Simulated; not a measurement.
# Te2W (model structure): what the settings do to the optical spectrum, part 2 of 2

How far do the settings move the optical read-outs of Te2W (model structure)? The structure is a model built here, which may or may not match a known phase.

DFT, PBE, plane-wave PAW, default files, scalar-relativistic, independent-particle optical response without local fields.

So far. Step 5 (Spin-orbit coupling): The static polarisability goes from 10.2 to 10.7 Å, the least direct gap goes from 1.06 to 0.744 eV, the onset goes from 1.06 to 0.752 eV and the strongest peak goes from 3.70 to 3.32 eV, at 8.1 times the base run's time.

## 6. Sum at the mesh points, 15×15×1

Without k·p interpolation the sum runs over the mesh points alone, as most programs do it; it is cheaper and noisier.

This step: DFT, PBE, plane-wave PAW, default files, scalar-relativistic, independent-particle optical response without local fields.

Input file input.yaml:

```yaml
crystal:
  lattice:
    - [3.5583152759, 2.8e-09, 0.0]
    - [-1.7791576404, 3.0815914222, 0.0]
    - [0.0, 0.0, 18.63]
  atoms:
    - { symbol: W, position: [0.6666666667, 0.3333333333, 0.5] }
    - { symbol: Te, position: [0.0, 0.0, 0.5973407265] }
    - { symbol: Te, position: [0.0, 0.0, 0.4026592735] }
kpoints:
  mp_grid: { grid: [9, 9, 1] }
scf:
  occupations: { method: fixed }
hamiltonian:
  xc: pbe
  pseudopotentials: { kind: paw }
output:
  optics:
    e_range: [0, 15]
    de: 0.05
    sigma: 0.1
    nscf_kmesh: { grid: [15, 15, 1] }
    kdotp_interpolation: "off"
    bands: { spectra_wanted_up_to: 15 }
```

The run is started by

```
$ dft run input.yaml --threads 4 --pin off --max-ram 8192MiB --backend cpu --events-out ev --progress --plain --runs-dir out
```

Numbers of over 12 decimals in the logs are rounded to 6 here.

The log of the run:

```text
[...]
Crystal: 3 atoms, lattice volume = 204.283 Å³
Basis set: ecut = 420 eV, 3957 PW (Γ)
Bands: 28, of which v1, the nominal top of the filled ones, is band 23 counted from 1 (22 counted from 0)
[...]
k-points: 12 of 81 (time reversal used)
[...]
SCF 1 converged in 10 iterations: F = -24344.933638 eV  dr2 = 2.40e-12
[...]
SCF converged after 10 iterations
Free energy (F): -24344.933638 eV
[...]
Fermi energy:    1.756099 eV
[...]
(head of the table of spectra)
# eps_inf(xx yy zz) = 7.917156 7.917156 4.335736
# eps_inf_bands = all
# eps_inf_summed_bands(xx yy zz) = 7.875184 7.875184 4.296316
# eps_inf_completed(xx yy zz) = 7.917156 7.917156 4.335736
# k_sum = mesh_points (output.optics.kdotp_interpolation: off)
# eps_inf_relative_error = 0.0028
# f_sum_n_eff(xx yy zz) = 28.071254 28.071254 28.340741 of n_electrons = 46.000000
# f_sum_n_eff_momentum_only(xx yy zz) = 19.396910 19.396910 19.581854
# n_bands = 71
# n_bands_set_by = photon_energy
# valid_up_to_ev = 21.187258
# evaluated_top_ev = 97.300000
# all_electron_strengths = true
# band_completion = completed
# lanczos_steps = 9
# wanted_up_to_ev = 15.000000
```

Wall time 13 s (4 threads of Intel Xeon Platinum 8488C (Sapphire Rapids), shared host); peak memory 0.84 GiB; 48 s of CPU time.

This step gave:

```
static polarisability along x : 10.25 Å
least direct gap on the mesh  : 1.061 eV
bands summed                  : 71
spectra valid up to           : 21.19 eV
electrons in the f-sum        : 28.07
```

The sum runs over mesh points 0.14 Å⁻¹ apart with no interpolation, so peaks are partly noise of the mesh and static values carry its error.

The absorbance of the free sheet has structure finer than the step of the table below, so its rows give means over 0.25 eV, whole bins alone (the curve runs from 0 to 15 eV). Peaks (eV: height): base run 2.000: 16.6, 3.700: 24.0, 5.350: 23.6, 8.550: 17.9; sum at the mesh points, 15×15×1 3.100: 22.0, 3.350: 28.4, 3.850: 27.4, 4.800: 18.2, 5.350: 23.8, 8.550: 20.0, 9.200: 19.0.

The runs together. Table of absorbance of the free sheet by photon energy; means over each step:

```
photon energy (eV)  base run (%)  sum at the mesh points, 15×15×1 (%)
              0.50             0                                    0
              0.75       0.00285                               0.0134
              1.00          1.15                                 1.50
              1.25          3.70                                 3.07
              1.50          3.71                                 3.81
              1.75          6.50                                 6.41
              2.00          15.5                                 15.5
              2.25          14.0                                 14.2
              2.50          11.4                                 11.3
              2.75          8.30                                 8.24
              3.00          16.7                                 16.8
              3.25          21.9                                 22.1
              3.50          22.2                                 21.7
              3.75          22.9                                 22.0
              4.00          21.4                                 22.1
              4.25          17.1                                 16.9
              4.50          14.8                                 14.4
              4.75          16.0                                 16.0
              5.00          15.1                                 15.4
              5.25          20.5                                 20.4
              5.50          19.5                                 19.3
              5.75          12.0                                 12.3
              6.00          7.59                                 7.62
              6.25          7.15                                 6.36
              6.50          8.87                                 10.2
              6.75          10.7                                 9.23
              7.00          9.68                                 10.8
              7.25          8.56                                 8.29
              7.50          8.75                                 8.30
              7.75          10.2                                 10.4
              8.00          12.9                                 14.5
              8.25          15.8                                 13.1
              8.50          16.7                                 17.3
              8.75          15.6                                 16.7
              9.00          16.2                                 14.5
              9.25          14.3                                 16.6
              9.50          12.5                                 11.0
              9.75          11.7                                 11.3
             10.00          9.84                                 8.51
             10.25          8.42                                 10.1
             10.50          7.79                                 8.76
             10.75          9.07                                 9.75
             11.00          8.97                                 7.14
             11.25          6.76                                 5.56
             11.50          6.09                                 6.54
             11.75          6.15                                 7.04
             12.00          7.36                                 7.80
             12.25          6.82                                 6.79
             12.50          6.53                                 6.23
             12.75          5.98                                 4.82
             13.00          6.28                                 7.36
             13.25          5.99                                 5.77
             13.50          6.10                                 6.18
             13.75          4.88                                 4.75
             14.00          4.30                                 4.67
             14.25          4.50                                 3.89
             14.50          4.37                                 4.49
             14.75          4.24                                 4.71
```

The static polarisability hardly moves (10.24 to 10.25 Å) and the least direct gap stays at 1.06 eV, in 51 % of the base run's time.

## 7. Line width, 0.2 eV

The broadening is typed; it stands in for lifetimes and for the finite mesh, and it sets peak heights.

input.yaml: that of step 6 with these lines changed.

```diff
@@ -20,5 +20,4 @@
     de: 0.05
-    sigma: 0.1
+    sigma: 0.2
     nscf_kmesh: { grid: [15, 15, 1] }
-    kdotp_interpolation: "off"
     bands: { spectra_wanted_up_to: 15 }
```

The log of the run:

```text
[...]
Crystal: 3 atoms, lattice volume = 204.283 Å³
Basis set: ecut = 420 eV, 3957 PW (Γ)
Bands: 28, of which v1, the nominal top of the filled ones, is band 23 counted from 1 (22 counted from 0)
[...]
k-points: 12 of 81 (time reversal used)
[...]
SCF 1 converged in 10 iterations: F = -24344.933638 eV  dr2 = 2.40e-12
[...]
SCF converged after 10 iterations
Free energy (F): -24344.933638 eV
[...]
Fermi energy:    1.756099 eV
[...]
(head of the table of spectra)
# eps_inf(xx yy zz) = 7.926656 7.926656 4.337897
# eps_inf_bands = all
# eps_inf_summed_bands(xx yy zz) = 7.886336 7.886336 4.299837
# eps_inf_completed(xx yy zz) = 7.926656 7.926656 4.337897
# k_sum = mesh_cells
# eps2_relative_error = 0.0008
# eps_inf_relative_error = 0.0038
# f_sum_n_eff(xx yy zz) = 28.626846 28.626846 28.760543 of n_electrons = 46.000000
# f_sum_n_eff_momentum_only(xx yy zz) = 19.521130 19.521130 19.681988
# n_bands = 73
# n_bands_set_by = photon_energy
# valid_up_to_ev = 21.130843
# evaluated_top_ev = 98.350000
# all_electron_strengths = true
# band_completion = completed
# lanczos_steps = 9
# wanted_up_to_ev = 15.000000
# change_inside_cells = 0.0018 (estimated)
```

Run time: 25 s. Hardware: 4 threads; peak memory 1.4 GiB; 94 s of CPU time.

This step gave:

```
static polarisability along x                         : 10.27 Å
onset (0.5 % absorbance, or the direct gap if higher) : 1.061 eV
strongest absorbance peak                             : 3.681 eV
peak absorbance                                       : 22.92 %
bands summed                                          : 73
spectra valid up to                                   : 21.13 eV
program's estimate of the k-sum error in Im epsilon   : 0.08 %
electrons in the f-sum                                : 28.63
```

The absorbance of the free sheet has structure finer than the step of the table below, so its rows give means over 0.5 eV, whole bins alone (the curve runs from 0 to 15 eV). Peaks (eV: height): base run 2.00: 16.6, 3.70: 24.0, 5.35: 23.6, 8.55: 17.9; line width, 0.2 eV 2.10: 15.2, 3.70: 22.9, 5.35: 21.1, 8.55: 16.6.

The runs together. Absorbance of the free sheet against photon energy; means over each step:

| photon energy (eV) | base run (%) | line width, 0.2 eV (%) |
| --- | --- | --- |
| 0.5 | 0 | 0.00410 |
| 1.0 | 1.49 | 1.44 |
| 1.5 | 3.87 | 4.31 |
| 2.0 | 13.6 | 13.0 |
| 2.5 | 10.9 | 11.4 |
| 3.0 | 16.1 | 16.0 |
| 3.5 | 22.5 | 22.4 |
| 4.0 | 20.7 | 20.7 |
| 4.5 | 15.5 | 15.7 |
| 5.0 | 16.1 | 16.6 |
| 5.5 | 18.8 | 18.2 |
| 6.0 | 8.21 | 8.65 |
| 6.5 | 8.91 | 8.88 |
| 7.0 | 9.71 | 9.68 |
| 7.5 | 8.80 | 9.03 |
| 8.0 | 13.3 | 13.1 |
| 8.5 | 16.3 | 16.2 |
| 9.0 | 15.6 | 15.6 |
| 9.5 | 12.8 | 12.8 |
| 10.0 | 9.85 | 9.94 |
| 10.5 | 8.16 | 8.27 |
| 11.0 | 8.60 | 8.47 |
| 11.5 | 6.09 | 6.25 |
| 12.0 | 7.03 | 6.94 |
| 12.5 | 6.40 | 6.46 |
| 13.0 | 6.13 | 6.13 |
| 13.5 | 5.86 | 5.78 |
| 14.0 | 4.42 | 4.49 |
| 14.5 | 4.34 | 4.36 |

The static polarisability goes from 10.2 to 10.3 Å, the least direct gap stays at 1.06 eV, the onset stays at 1.06 eV and the strongest peak goes from 3.70 to 3.68 eV, at about the same cost.

## 8. Scissors of 0.8 eV

The gap is opened by hand; the transitions move up and the static response falls.

input.yaml: that of step 7 with these lines changed.

```diff
@@ -20,3 +20,4 @@
     de: 0.05
-    sigma: 0.2
+    sigma: 0.1
+    scissors: 0.8
     nscf_kmesh: { grid: [15, 15, 1] }
```

The log of the run:

```text
[...]
Crystal: 3 atoms, lattice volume = 204.283 Å³
Basis set: ecut = 420 eV, 3957 PW (Γ)
Bands: 28, of which v1, the nominal top of the filled ones, is band 23 counted from 1 (22 counted from 0)
[...]
k-points: 12 of 81 (time reversal used)
[...]
SCF 1 converged in 10 iterations: F = -24344.933638 eV  dr2 = 2.40e-12
[...]
SCF converged after 10 iterations
Free energy (F): -24344.933638 eV
[...]
Fermi energy:    1.756099 eV
[...]
(head of the table of spectra)
# eps_inf(xx yy zz) = 6.378066 6.378066 3.904990
# eps_inf_bands = all
# eps_inf_summed_bands(xx yy zz) = 6.334632 6.334632 3.863845
# eps_inf_completed(xx yy zz) = 6.378066 6.378066 3.904990
# k_sum = mesh_cells
# eps2_relative_error = 0.0013
# eps_inf_relative_error = 0.0038
# f_sum_n_eff(xx yy zz) = 27.435846 27.435846 27.715779 of n_electrons = 46.000000
# f_sum_n_eff_momentum_only(xx yy zz) = 19.237624 19.237624 19.409007
# n_bands = 68
# n_bands_set_by = photon_energy
# valid_up_to_ev = 20.953669
# evaluated_top_ev = 96.900000
# all_electron_strengths = true
# band_completion = completed
# lanczos_steps = 10
# wanted_up_to_ev = 15.000000
# change_inside_cells = 0.0019 (estimated)
```

Wall time 25 s (4 threads); peak memory 1.3 GiB.

This step gave:

| Quantity | Value |
| --- | --- |
| static polarisability along x | 7.973 Å |
| onset (0.5 % absorbance, or the direct gap if higher) | 1.861 eV |
| strongest absorbance peak | 4.495 eV |
| peak absorbance | 27.52 % |
| least direct gap on the mesh | 1.861 eV |
| bands summed | 68 |
| spectra valid up to | 20.95 eV |
| program's estimate of the k-sum error in Im epsilon | 0.13 % |
| electrons in the f-sum | 27.44 |

The absorbance of the free sheet has structure finer than the step of the table below, so its rows give means over 0.5 eV, whole bins alone (the curve runs from 0 to 15 eV). Peaks (eV: height): base run 2.00: 16.6, 3.70: 24.0, 5.35: 23.6, 8.55: 17.9; scissors of 0.8 eV 2.80: 21.5, 4.50: 27.5, 6.15: 26.0, 9.35: 19.2.

The runs together. Table of absorbance of the free sheet by photon energy; means over each step:

```csv
photon energy (eV),base run (%),scissors of 0.8 eV (%)
0.5,0,0
1.0,1.49,0
1.5,3.87,0.0288
2.0,13.6,4.76
2.5,10.9,9.22
3.0,16.1,19.0
3.5,22.5,12.0
4.0,20.7,24.5
4.5,15.5,26.0
5.0,16.1,21.0
5.5,18.8,17.4
6.0,8.21,20.9
6.5,8.91,15.4
7.0,9.71,7.93
7.5,8.80,11.2
8.0,13.3,9.79
8.5,16.3,11.0
9.0,15.6,15.9
9.5,12.8,17.4
10.0,9.85,15.9
10.5,8.16,12.6
11.0,8.60,9.33
11.5,6.09,9.23
12.0,7.03,7.88
12.5,6.40,6.60
13.0,6.13,7.51
13.5,5.86,6.60
14.0,4.42,6.43
14.5,4.34,5.50
```

The static polarisability goes from 10.2 to 7.97 Å, the least direct gap goes from 1.06 to 1.86 eV, the onset goes from 1.06 to 1.86 eV and the strongest peak goes from 3.70 to 4.50 eV, at about the same cost.

## 9. Runs side by side

Missteps, static runs and runs along another axis are left out of this table.

Times are for 4 threads of Intel Xeon Platinum 8488C (Sapphire Rapids), shared host. The series side by side:

```
no.                                                run  least direct gap on the mesh (eV)  static polarisability along x (Å)     time  memory (GiB)
  1                                           spectrum                              1.061                              10.24     25 s           1.4
  2                                spin-orbit coupling                             0.7443                              10.69  3.4 min           2.4
  3  sum at the mesh points, 15×15×1 (k not converged)                              1.061                              10.25     13 s          0.84
  4                                 line width, 0.2 eV                              1.061                              10.27     25 s           1.4
  5                                 scissors of 0.8 eV                              1.861                              7.973     25 s           1.3
```

## 10. Summary of results

| Property | Result |
| --- | --- |
| static polarisability along x | 10.2 Å |
| onset (0.5 % absorbance, or the direct gap if higher) | 1.06 eV |
| strongest absorbance peak | 3.70 eV |
| peak absorbance | 24.0 % |

**Reading.** The static polarisability, missteps apart, moves most in “scissors of 0.8 eV” (-22 %) and “spin-orbit coupling” (+4 %). It changes by under 1 % in “line width, 0.2 eV” and “sum at the mesh points, 15×15×1”. Lines 0.1 eV wide carry a tail of absorption under the direct gap, past the threshold already at 0.98 eV. Across the runs of step 9 the least direct gap on the mesh runs from 0.744 eV (spin-orbit coupling) to 1.86 eV (scissors of 0.8 eV), while the wall time spans a factor of 16. Excitons and phonon-assisted transitions are missing, and so are local fields; PBE gaps are as a rule too small, which pulls the onset down and the polarisability up. In the base run ε includes the program's bounded estimate of what the bands above those summed add. Spin-orbit coupling is left out of the base run although heavy atoms are present. In the base run the cell is 18.6 Å high, and the in-plane polarisability is (ε − 1) times that height over 4π; a run in another cell uses its own height.

[Logs are printed without paths, hosts, clocks, repeated set-up lines and the standing remarks that a program may print on its own settings, such as how far it seeks lower states.]

[Hosts, paths, dates, database ids (printed as entryN), source tags and the programs' standing remarks are cut or masked in the printed files.]
